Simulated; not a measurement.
# Ca_Ce (−1) in a 54-atom cell of Cs2CeCl6 (P-3m1)

Wanted: the geometry of Ca_Ce at charge −1 in Cs2CeCl6 (P-3m1), and the states that it brings. We take a cell of 54 host atoms with 1 Ce taken out and 1 Ca put in.

Method: plane-wave PAW DFT, PBEsol+U (5 eV) and PBE0; relaxation and single points of a defect supercell at fixed charge in a uniform background.

In doubt: a part-filled 4f shell, where there is one, can sit in one of many states, so energies may not be the lowest and differences between runs may mislead; derivatives with an open 4f shell can jump between states, which bears on forces and vibrations.

## 1. Starting point

The cell holds 54 atoms: 12 Cs, 5 Ce, 36 Cl and 1 Ca. Cell: a = 12.867 Å, b = 12.867 Å, c = 12.031 Å, α = 90.0°, β = 90.0°, γ = 120.0°. It derives from Cs2CeCl6 (space group P-3m1). Nearest the centre at fractional (0.333, 0.667, 0.500): Ca35 at 0.00 Å, Cl14 at 2.61 Å, Cl46 at 2.61 Å, Cl16 at 2.61 Å, Cl53 at 2.61 Å, Cl11 at 2.61 Å, Cl50 at 2.61 Å, Cs28 at 4.57 Å. The cell carries charge −1.

Structure file:

```xyz
54
Lattice="11.1430 6.4334 0.0000 -11.1430 6.4334 0.0000 0.0000 0.0000 12.0314" Properties=species:S:1:pos:R:3 pbc="T T T"
Cs   -7.4286    4.2889    1.5885
Cs    0.0000    4.2889    1.5885
Cs    7.4286    4.2889    1.5885
Cs   -3.7143    2.1445    4.4272
Cs    3.7143    2.1445    4.4272
Cs    0.0000    8.5778    4.4272
Ce    0.0000    0.0000    0.0000
Ce   -3.7143    6.4334    0.0000
Ce    3.7143    6.4334    0.0000
Cl    0.0000    2.1776    4.5753
Cl   -3.7143    8.6110    4.5753
Cl    3.7143    8.6110    4.5753
Cl   -9.2571    5.3446    4.5753
Cl   -1.8284    5.3446    4.5753
Cl    5.6002    5.3446    4.5753
Cl   -5.6002    5.3446    4.5753
Cl    1.8284    5.3446    4.5753
Cl    9.2571    5.3446    4.5753
Cl   -3.7143    4.2558    1.4404
Cl    3.7143    4.2558    1.4404
Cl    0.0000   10.6892    1.4404
Cl   -1.8859    1.0888    1.4404
Cl   -5.6002    7.5222    1.4404
Cl    1.8284    7.5222    1.4404
Cl    1.8859    1.0888    1.4404
Cl   -1.8284    7.5222    1.4404
Cl    5.6002    7.5222    1.4404
Cs   -7.4286    4.2889    7.6042
Cs    0.0000    4.2889    7.6042
Cs    7.4286    4.2889    7.6042
Cs   -3.7143    2.1445   10.4429
Cs    3.7143    2.1445   10.4429
Cs    0.0000    8.5778   10.4429
Ce    0.0000    0.0000    6.0157
Ca   -3.7143    6.4334    6.0157
Ce    3.7143    6.4334    6.0157
Cl    0.0000    2.1776   10.5910
Cl   -3.7143    8.6110   10.5910
Cl    3.7143    8.6110   10.5910
Cl   -9.2571    5.3446   10.5910
Cl   -1.8284    5.3446   10.5910
Cl    5.6002    5.3446   10.5910
Cl   -5.6002    5.3446   10.5910
Cl    1.8284    5.3446   10.5910
Cl    9.2571    5.3446   10.5910
Cl   -3.7143    4.2558    7.4561
Cl    3.7143    4.2558    7.4561
Cl    0.0000   10.6892    7.4561
Cl   -1.8859    1.0888    7.4561
Cl   -5.6002    7.5222    7.4561
Cl    1.8284    7.5222    7.4561
Cl    1.8859    1.0888    7.4561
Cl   -1.8284    7.5222    7.4561
Cl    5.6002    7.5222    7.4561
```

The host's dielectric constants go in as inputs: (3.27, 3.27, 3.08) for the electrons alone, (9.02, 9.02, 7.33) with the ions, from a response run on this crystal (DFPT, PBEsol+U) at that run's own cell.

The cell's shortest repeat is 12.0 Å.

The run is spin-polarised, with the moment locked to 1 μB.

## 2. Relaxing the atoms, PBEsol+U (5 eV)

Random displacements of about 0.05 Å break the site symmetry at the start, so that the relaxation can reach a distorted minimum if there is one. Forces are taken at the zone centre alone. The cell holds 1 electron more than the neutral one, with a uniform background that keeps it neutral on the whole. The electron count is odd, so at least one spin is unpaired; this run locks the moment at 1 μB.

A first try with fixed occupations did not converge (100 cycles in all, 67 s). This run has a Fermi–Dirac width of 0.01 eV.

File qm1_M1.relax_smeared/input.yaml:

```yaml
crystal:
  lattice:
    - [11.14295286, 6.43338689, 0.0]
    - [-11.1429529, 6.4333868, 0.0]
    - [0.0, 0.0, 6.01569771]
  atoms:
    - { symbol: Cs, position: [0.0, 0.666667, 0.264066] }
    - { symbol: Cs, position: [0.333333, 0.333333, 0.264066] }
    - { symbol: Cs, position: [0.666667, 0.0, 0.264066] }
    - { symbol: Cs, position: [0.0, 0.333333, 0.735934] }
    - { symbol: Cs, position: [0.333333, 0.0, 0.735934] }
    - { symbol: Cs, position: [0.666667, 0.666667, 0.735934] }
    - { symbol: Ce, position: [0.0, 0.0, 0.0] }
    - { symbol: Ce, position: [0.333333, 0.666667, 0.0] }
    - { symbol: Ce, position: [0.666667, 0.333333, 0.0] }
    - { symbol: Cl, position: [0.169244, 0.169244, 0.760562] }
    - { symbol: Cl, position: [0.502577, 0.83591, 0.760562] }
    - { symbol: Cl, position: [0.83591, 0.502577, 0.760562] }
    - { symbol: Cl, position: [0.0, 0.830756, 0.760562] }
    - { symbol: Cl, position: [0.333333, 0.497423, 0.760562] }
    - { symbol: Cl, position: [0.666667, 0.16409, 0.760562] }
    - { symbol: Cl, position: [0.16409, 0.666667, 0.760562] }
    - { symbol: Cl, position: [0.497423, 0.333333, 0.760562] }
    - { symbol: Cl, position: [0.830756, 0.0, 0.760562] }
    - { symbol: Cl, position: [0.16409, 0.497423, 0.239438] }
    - { symbol: Cl, position: [0.497423, 0.16409, 0.239438] }
    - { symbol: Cl, position: [0.830756, 0.830756, 0.239438] }
    - { symbol: Cl, position: [0.0, 0.169244, 0.239438] }
    - { symbol: Cl, position: [0.333333, 0.83591, 0.239438] }
    - { symbol: Cl, position: [0.666667, 0.502577, 0.239438] }
    - { symbol: Cl, position: [0.169244, 0.0, 0.239438] }
    - { symbol: Cl, position: [0.502577, 0.666667, 0.239438] }
    - { symbol: Cl, position: [0.83591, 0.333333, 0.239438] }
  supercell: [1, 1, 2]
  defects: [{ substitution: { at: 34, symbol: Ca } }]
total_charge: -1
basis:
  ecutwfc: 420
  xc_grid: 2
hamiltonian:
  xc: pbesol
  hubbard:
    sites: [{ species: Ce, l: f, u_eff: 5.0 }]
    projectors: ortho-atomic
  pseudopotentials: { kind: paw, paw: { folder: soft_1 }, xc_functional: pbe }
kpoints:
  mp_grid: { grid: [1, 1, 1] }
magnetization:
  spin_polarized: true
  initial_magnetization: 1
  spin_locking: { lock_magnetization: hard }
scf:
  occupations: { method: fermi_dirac, width: 0.01 }
  max_iter: 100
output:
  forces: true
  charged_corrections:
    epsilon: [3.27, 3.27, 3.08]
    static_epsilon: [9.02, 9.02, 7.33]
    defect_position: [0.333333, 0.666667, 0.5]
relax:
  f_tol: 0.02
  max_steps: 60
  random_displacement: { amplitude: 0.05, seed: 8714 }
checkpoint:
  write: "../qm1_M1.relax_smeared.run"
  compress: false
  write_wavefunctions: true
  write_every: 100000
```

Run with:

```bash
$ dft run input.yaml --threads 8 --pin off --max-ram 17899MiB --backend cpu --events-out ev --progress --plain --runs-dir out
```

Numbers of over 12 decimals in the logs are rounded to 6 here.

Log:

```text
[... repeated set-up lines and file paths are left out, and long positions are rounded to six places ...]
Warning: where an SCF of this run starts from atoms to list the orders of its open shells, Ce (sites 6, 7, 8, 33, 35, from 0) starts with 0.96 μB on its 4f shell, in the place of the 0.02 μB that the deck gives it: an open f shell starts with all that it can [...]
Engine: dft, aarch64-unknown-linux-gnu
Pseudopotentials: kind: paw
Pseudopotential: Cs, paw, valence charge 9, recommended cutoff 420 eV (normal), soft_1/Cs.paw
Pseudopotential: Ce, paw, valence charge 12, recommended cutoff 420 eV (normal), soft_1/Ce.paw
Pseudopotential: Cl, paw, valence charge 7, recommended cutoff 420 eV (normal), soft_1/Cl.paw
Pseudopotential: Ca, paw, valence charge 10, recommended cutoff 420 eV (normal), soft_1/Ca.paw
Functional definition: PBEsol
  exchange = pbesol_x
  correlation = pbesol_c
Crystal: 54 atoms, lattice volume = 1724.988 Å³
Basis set: ecut = 420 eV, 33845 PW (Γ), exchange–correlation on 180×180×162 points (8 copies of the dense FFT grid, shifted against one another)
Bands: 270, of which v1, the nominal top of the filled ones, is band 216 counted from 1 (215 counted from 0)
Symmetry: 1 space group operations
k-points: 1
Non-local potential: Cs, projectors of the file, l = 0: 3, l = 1: 2, l = 2: 2, l = 3: 2
Non-local potential: Ce, projectors of the file, l = 0: 3, l = 1: 2, l = 2: 2, l = 3: 3
Non-local potential: Cl, projectors of the file, l = 0: 2, l = 1: 2, l = 2: 1
Non-local potential: Ca, projectors of the file, l = 0: 3, l = 1: 2, l = 2: 2
PAW form: soft (Blöchl's): semilocal exchange-correlation on the pseudo side does not see the compensation charge
PAW frozen core: Cs, regenerated for the run's functional, and the local potential with it (the file was generated under x = pbe(κ = 0.804, μ = 0.219515), c = pbe(β = 0.066725))
PAW frozen core: Ce, regenerated for the run's functional, and the local potential with it (the file was generated under x = pbe(κ = 0.804, μ = 0.219515), c = pbe(β = 0.066725))
PAW frozen core: Cl, regenerated for the run's functional, and the local potential with it (the file was generated under x = pbe(κ = 0.804, μ = 0.219515), c = pbe(β = 0.066725))
PAW frozen core: Ca, regenerated for the run's functional, and the local potential with it (the file was generated under x = pbe(κ = 0.804, μ = 0.219515), c = pbe(β = 0.066725))
PAW one-centre angular grid: Cs, 194 points (default); XC on 64 Gauss nodes
PAW one-centre angular grid: Ce, 590 points (default); XC on 64 Gauss nodes
PAW one-centre angular grid: Cl, 110 points (default); XC on 64 Gauss nodes
PAW one-centre angular grid: Ca, 110 points (default); XC on 64 Gauss nodes
Initial density: superposition of atomic densities (chi_scale 0.1, normalization cell, long waves kept (reshape's long-wave potential 0.06 eV rms))
Starting moments: Σ|m| = 1 μB on 54 of 54 sites
Initial wavefunctions: pseudopotential atomic-orbital guess
Functional: x = pbesol(κ = 0.804, μ = 0.123457), c = pbesol(β = 0.046)
SCF iter   1: F=—  HF=-139554.017359 eV  |F-HF|=—  |Δ(HF+E_count)|=         —  Δρ=2.83e-2 (↑2.55e-2 ↓2.83e-2)  dr2=9.14e1  dr2_m=3.36e0  M=1.000 μB ∫|m|=3.229 μB  β_m=0.30  ethr=3.10e-3  ⟨swp⟩=9.0  Hψ=2381  notcnv=0  defer=9
preconditioner: auto → Resta (q_TF=auto, 2.165 Å⁻¹)  ε∞=6.3  [insulator: Δε(μ)=0.044 eV  Ē_g=7.375 eV  σ=0.010 eV  W_gap=0.80  n_scr=314 (ndim 8)  ℏωp=16.9 eV  f_vac=0.000  D(μ)=17.97/eV (n_scr^D=70)  ε∞_Penn≈6.3]
spin=Collinear: Resta preconditioning applied to the charge; magnetization (m = ρ↑ − ρ↓) channel mixes plain (no charge-response kernel on spin).
SCF iter   2: F=—  HF=-139538.108520 eV  |F-HF|=—  |Δ(HF+E_count)|=    1.59e1  Δρ=1.69e-2 (↑1.69e-2 ↓1.68e-2)  dr2=2.73e1  dr2_m=1.98e0  M=1.000 μB ∫|m|=2.742 μB  β_m=0.49  ethr=3.10e-3  ⟨swp⟩=3.0  Hψ=1194  notcnv=0  defer=38
SCF iter   3: F=—  HF=-139531.033396 eV  |F-HF|=—  |Δ(HF+E_count)|=    7.08e0  Δρ=1.08e-2 (↑6.71e-3 ↓1.08e-2)  dr2=7.27e0  dr2_m=6.00e-1  M=1.000 μB ∫|m|=2.137 μB  β_m=0.51  ethr=3.10e-3  ⟨swp⟩=2.5  Hψ=1056  notcnv=0  defer=38
SCF iter   4: F=—  HF=-139530.416269 eV  |F-HF|=—  |Δ(HF+E_count)|=   6.17e-1  Δρ=6.91e-3 (↑4.17e-3 ↓6.91e-3)  dr2=3.09e0  dr2_m=2.33e-1  M=1.000 μB ∫|m|=1.849 μB  β_m=0.60  ethr=1.69e-3  ⟨swp⟩=2.0  Hψ=986  notcnv=0  defer=58
SCF iter   5: F=—  HF=-139530.650405 eV  |F-HF|=—  |Δ(HF+E_count)|=   2.34e-1  Δρ=7.17e-3 (↑2.48e-3 ↓7.17e-3)  dr2=2.50e0  dr2_m=1.81e-1  M=1.000 μB ∫|m|=1.609 μB  β_m=0.51  ethr=7.17e-4  ⟨swp⟩=2.5  Hψ=948  notcnv=0  defer=58
SCF iter   6: F=—  HF=-139530.523204 eV  |F-HF|=—  |Δ(HF+E_count)|=   1.27e-1  Δρ=5.79e-3 (↑1.25e-3 ↓5.79e-3)  dr2=1.46e0  dr2_m=1.23e-1  M=1.000 μB ∫|m|=1.427 μB  β_m=0.49  ethr=5.79e-4  ⟨swp⟩=2.0  Hψ=677  notcnv=0  defer=70
SCF iter   7: F=—  HF=-139530.472823 eV  |F-HF|=—  |Δ(HF+E_count)|=   5.04e-2  Δρ=3.43e-3 (↑1.00e-3 ↓3.43e-3)  dr2=5.71e-1  dr2_m=4.13e-2  M=1.000 μB ∫|m|=1.347 μB  β_m=0.66  ethr=3.39e-4  ⟨swp⟩=2.0  Hψ=578  notcnv=0  defer=70
SCF iter   8: F=—  HF=-139530.493426 eV  |F-HF|=—  |Δ(HF+E_count)|=   2.06e-2  Δρ=3.01e-3 (↑5.07e-4 ↓3.01e-3)  dr2=3.06e-1  dr2_m=3.38e-2  M=1.000 μB ∫|m|=1.199 μB  β_m=0.67  ethr=1.33e-4  ⟨swp⟩=3.0  Hψ=911  notcnv=0  defer=70
SCF iter   9: F=—  HF=-139530.487368 eV  |F-HF|=—  |Δ(HF+E_count)|=   6.06e-3  Δρ=2.71e-3 (↑2.87e-4 ↓2.71e-3)  dr2=2.34e-1  dr2_m=2.83e-2  M=1.000 μB ∫|m|=1.140 μB  β_m=0.56  ethr=7.10e-5  ⟨swp⟩=3.5  Hψ=819  notcnv=0  defer=62
SCF iter  10: F=—  HF=-139530.484630 eV  |F-HF|=—  |Δ(HF+E_count)|=   2.74e-3  Δρ=1.92e-3 (↑2.08e-4 ↓1.92e-3)  dr2=1.24e-1  dr2_m=1.39e-2  M=1.000 μB ∫|m|=1.112 μB  β_m=0.45  ethr=5.44e-5  ⟨swp⟩=2.0  Hψ=699  notcnv=0  defer=62
SCF iter  11: F=—  HF=-139530.481095 eV  |F-HF|=—  |Δ(HF+E_count)|=   3.54e-3  Δρ=1.16e-3 (↑1.31e-4 ↓1.16e-3)  dr2=4.39e-2  dr2_m=5.07e-3  M=1.000 μB ∫|m|=1.087 μB  β_m=0.55  ethr=2.88e-5  ⟨swp⟩=2.0  Hψ=586  notcnv=0  defer=62
SCF iter  12: F=—  HF=-139530.480513 eV  |F-HF|=—  |Δ(HF+E_count)|=   5.83e-4  Δρ=7.44e-4 (↑8.28e-5 ↓7.44e-4)  dr2=1.85e-2  dr2_m=2.22e-3  M=1.000 μB ∫|m|=1.069 μB  β_m=0.56  ethr=1.02e-5  ⟨swp⟩=2.0  Hψ=734  notcnv=0  defer=62
SCF iter  13: F=—  HF=-139530.480343 eV  |F-HF|=—  |Δ(HF+E_count)|=   1.70e-4  Δρ=2.47e-4 (↑4.86e-5 ↓2.47e-4)  dr2=2.48e-3  dr2_m=2.43e-4  M=1.000 μB ∫|m|=1.056 μB  β_m=0.52  ethr=4.29e-6  ⟨swp⟩=2.0  Hψ=589  notcnv=0  defer=62
[...]
SCF iter  10: F=—  HF=-139531.091388 eV  |F-HF|=—  |Δ(HF+E_count)|=   4.58e-5  Δρ=4.49e-5 (↑2.14e-5 ↓4.49e-5)  dr2=1.02e-4  dr2_m=6.53e-6  M=1.000 μB ∫|m|=1.051 μB  β_m=0.50  ethr=1.17e-7  ⟨swp⟩=2.5  Hψ=844  notcnv=0  defer=38
SCF iter  11: F=—  HF=-139531.091377 eV  |F-HF|=—  |Δ(HF+E_count)|=   1.10e-5  Δρ=1.88e-5 (↑1.01e-5 ↓1.88e-5)  dr2=1.81e-5  dr2_m=1.20e-6  M=1.000 μB ∫|m|=1.051 μB  β_m=0.75  ethr=2.37e-8  ⟨swp⟩=2.0  Hψ=661  notcnv=0  defer=38
SCF iter  12: F=—  HF=-139531.091382 eV  |F-HF|=—  |Δ(HF+E_count)|=   5.81e-6  Δρ=6.46e-5 (↑3.76e-6 ↓6.46e-5)  dr2=1.58e-4  dr2_m=1.60e-5  M=1.000 μB ∫|m|=1.051 μB  β_m=0.49  ethr=4.20e-9  ⟨swp⟩=2.0  Hψ=936  notcnv=0  defer=38  recentre
SCF iter  13: F=—  HF=-139531.091378 eV  |F-HF|=—  |Δ(HF+E_count)|=   4.43e-6  Δρ=2.58e-5 (↑2.90e-6 ↓2.58e-5)  dr2=2.99e-5  dr2_m=2.68e-6  M=1.000 μB ∫|m|=1.051 μB  β_m=0.35  ethr=4.20e-9  ⟨swp⟩=2.0  Hψ=846  notcnv=0  defer=38
SCF iter  14: F=—  HF=-139531.091377 eV  |F-HF|=—  |Δ(HF+E_count)|=   8.72e-7  Δρ=7.70e-6 (↑2.85e-6 ↓7.70e-6)  dr2=2.53e-6  dr2_m=2.69e-7  M=1.000 μB ∫|m|=1.051 μB  β_m=0.48  ethr=4.20e-9  ⟨swp⟩=1.0  Hψ=540  notcnv=0  defer=38
SCF iter  15: F=—  HF=-139531.091377 eV  |F-HF|=—  |Δ(HF+E_count)|=   2.83e-7  Δρ=8.29e-6 (↑1.93e-6 ↓8.29e-6)  dr2=3.95e-6  dr2_m=2.32e-7  M=1.000 μB ∫|m|=1.051 μB  β_m=0.39  ethr=5.87e-10  ⟨swp⟩=2.0  Hψ=693  notcnv=0  defer=38
SCF iter  16: F=—  HF=-139531.091377 eV  |F-HF|=—  |Δ(HF+E_count)|=   1.89e-9  Δρ=1.86e-6 (↑1.01e-6 ↓1.86e-6)  dr2=2.13e-7  dr2_m=1.04e-8  M=1.000 μB ∫|m|=1.051 μB  β_m=0.48  ethr=5.87e-10  ⟨swp⟩=1.0  Hψ=540  notcnv=0  defer=38
SCF iter  17: F=—  HF=-139531.091378 eV  |F-HF|=—  |Δ(HF+E_count)|=   7.56e-8  Δρ=4.07e-6 (↑6.97e-7 ↓4.07e-6)  dr2=8.95e-7  dr2_m=6.21e-8  M=1.000 μB ∫|m|=1.051 μB  β_m=0.48  ethr=4.94e-11  ⟨swp⟩=2.0  Hψ=742  notcnv=0  defer=38
SCF iter  18: F=-139531.091377 eV  HF=-139531.091378 eV  |F-HF|=5.93e-8  |Δ(HF+E_count)|=   1.38e-8  Δρ=1.37e-6 (↑4.25e-7 ↓1.37e-6)  dr2=8.67e-8  dr2_m=6.98e-9  M=1.000 μB ∫|m|=1.051 μB  ethr=2.32e-11  ⟨swp⟩=2.5  Hψ=1551  notcnv=0
SCF 4 converged in 18 iterations: F = -139531.091377 eV  dr2 = 8.67e-8
relax step   4: F+E_penalty+E_count = -139531.09137747 eV  Δ(F+E_penalty+E_count) = -2.066e-2 eV  max|allowed force component| = 8.861e-3 eV/Å  Δτ_max = 0.0566 Å  (18 SCF iters, accepted)
NSCF: frozen V_eff on 1 k-points
the band table was solved once a step of the walk had ended and its energy, with any forces and stress, was formed, with the checks that follow a solve (1754 applications of the Hamiltonian). They found nothing against the state; [...]
SCF converged after 18 iterations
Stability checked in part: among states of this total moment the steps that led to this state did not find it unstable. No probe was made; neither looks for a lower state of another moment (fixed_total_moment; see scf.lower_state_search)
Magnetization: 1.0000 μB (216.0000 up, 215.0000 down)
Absolute magnetization: 1.0516 μB (∫|ρ↑−ρ↓|, with the PAW one-centre terms)
Spin contamination: 0.0006 ħ² per cell (⟨S²⟩ above its minimum at these occupations)
Per-site moments (μB) at R_I (Å): [(8.980941947957905e-5, 1.452915), (0.000101878, 1.454023), (0.000104128, 1.449510), [... 51 left out ...]
Free energy (F): -139531.091377 eV
Harris-Foulkes:  -139531.091378 eV  (|F-HF|=5.93e-8)
Internal energy: -139531.073962 eV  (E = F + TS)
E sigma→0 (E₀):  -139531.082670 eV
Entropy (-TS):   -0.017415 eV (-0.323 meV/atom)
Fermi energy:    2.548948 (↑ 3.323570, ↓ 2.548948) eV
--- Per-component energies (eV) ---
  E_band       = -2017.640043
  E_kinetic    = 8691.178801
  E_local      = -16443.840232  (includes V_loc(G=0)·N_el)
  E_nonlocal   = 1981.879436
  E_hartree    = 5650.833411
  E_xc         = -6846.768111
  E_vxc        = -6873.848088  (∫ρ·V_xc dr)
  E_hubbard    = 9.190161  (on-site DFT+U / exact-exchange correction)
  E_vhub       = 8.272008  (the Hubbard potential's part of the band-sum identity)
  E_paw        = -111069.875992  (= ΣΔE_a)
  E_vpaw       = -682.952812  (= ΣTr[D̂ρ^β])
  E_aug_tail   = 0.003966  (compensation charges beyond the density's cutoff)
  E_ewald      = -21509.476973
  E_core_change = 5.801570  (= ΣΔE_core)
  E_smearing   = -0.017415  (= −TS)
  E_closure    = 0.000000  (closes the sum)
  E_deformation_potential = -11.151146  (in the stress; not in F)
  Σ components = -139531.091377   (vs F -139531.091377, Δ=0.00e0)
--- Forces (eV/Å), atoms counted from 1 ---
  atom   1  Cs     0.00047480    -0.00078380     0.00158553
  atom   2  Cs    -0.00043001    -0.00090499     0.00178807
  [... 2 atoms left out ...]
  atom   5  Cs     0.00086340    -0.00029371    -0.00549567
  [... 5 atoms left out ...]
  atom  11  Cl    -0.00101788    -0.00886099    -0.00208241
  [... 2 atoms left out ...]
  atom  14  Cl    -0.00455145     0.00019394    -0.00206932
  [... 1 atom left out ...]
  atom  16  Cl     0.00559857     0.00335530     0.00067180
  [... 11 atoms left out ...]
  atom  28  Cs    -0.00196688    -0.00186826     0.00356725
  atom  29  Cs     0.00243922     0.00036877     0.00534099
  [... 5 atoms left out ...]
  atom  35  Ca     0.00017479     0.00217316    -0.00050099
  [... 10 atoms left out ...]
  atom  46  Cl     0.00032742     0.00601301    -0.00034422
  [... 3 atoms left out ...]
  atom  50  Cl     0.00599023    -0.00511348     0.00364056
  [... 2 atoms left out ...]
  atom  53  Cl    -0.00686804    -0.00236823     0.00479642
  [... 1 atom left out ...]
  max |Σ_I F_I| component: 5.95e-5 eV/Å
--- Charged-cell corrections in eV (Makov–Payne, q = -1.000 e, ε = [9.020, 9.020, 7.330]) ---
  F (periodic)     = -139531.091377  (uncorrected; the corrections below are reported, never added to it)
  E_corr1          = +0.203193  (monopole, q²α_M/2ε̄L, of the cell on which ε is isotropic)
  F Makov-Payne    = -139530.888184  (F + E_corr1; no measured alignment; for a localised charge, not one spread in a band: unchecked)
  no potential alignment in this run, which stands beside a crystal: run the host's input off dft write-host-input, and read the two finished runs by dft place-levels (neither reads a slab, a wire or a sheet, whose cell leaves a vacuum)
--- Band table (eV) ---
  k-point 0 ↑: bands = ["-34.8681", "-31.7453", "-31.7443", "-31.7382", [... 262 left out ...] "8.0762", "9.0612", "9.0621", "9.1432"]
  k-point 0 ↓: bands = ["-34.8712", "-31.7453", "-31.7443", "-31.7387", [... 262 left out ...] "8.0802", "9.0656", "9.0666", "9.1457"]
Occupation matrices written to <dir>
--- The result so far, ahead of a search for a lower minimum behind the relaxation; the run's own can be another ---
--- Relaxed structure (4 steps of the walk, 4 accepted, 0 SCFs on fresh bases) ---
  F+E_penalty+E_count = -139531.09137747 eV   max|allowed force component| = 8.861e-3 eV/Å
  atoms:
    - { symbol: Cs, position: [0.000853, 0.666660, 0.136643] }
    - { symbol: Cs, position: [0.332943, 0.334895, 0.136636] }
    [... 2 atoms left out ...]
    - { symbol: Cs, position: [0.333012, -0.012405, 0.373354] }
    [... 5 atoms left out ...]
    - { symbol: Cl, position: [0.506671, 0.840831, 0.375780] }
    [... 2 atoms left out ...]
    - { symbol: Cl, position: [0.333235, 0.493549, 0.375592] }
    [... 1 atom left out ...]
    - { symbol: Cl, position: [0.159191, 0.666548, 0.375411] }
    [... 11 atoms left out ...]
    - { symbol: Cs, position: [0.012732, 0.666947, 0.625362] }
    - { symbol: Cs, position: [0.332659, 0.346340, 0.625088] }
    [... 5 atoms left out ...]
    - { symbol: Ca, position: [0.332925, 0.667020, 0.499405] }
    [... 10 atoms left out ...]
    - { symbol: Cl, position: [0.159058, 0.493172, 0.622765] }
    [... 3 atoms left out ...]
    - { symbol: Cl, position: [0.332971, 0.841067, 0.622397] }
    [... 2 atoms left out ...]
    - { symbol: Cl, position: [0.506837, 0.666582, 0.622189] }
    [... 55 atoms left out ...]
```

The job ended after 2.1 min (8 threads of Arm Neoverse V2, shared host; peak memory 3.1 GiB).

[end of part 1 of 3]

[Logs are printed without paths, hosts, clocks, repeated set-up lines and the standing remarks that a program may print on its own settings, such as how far it seeks lower states.]

[Hosts, paths, dates, database ids (printed as entryN), source tags and the programs' standing remarks are cut or masked in the printed files.]

[A defect's name tells the site on which it was built; relaxed atoms can leave that site.]

[For some hosts the program warned that the k-mesh of the response run may be too coarse for force constants and the static dielectric constant; such warnings are not shown here.]
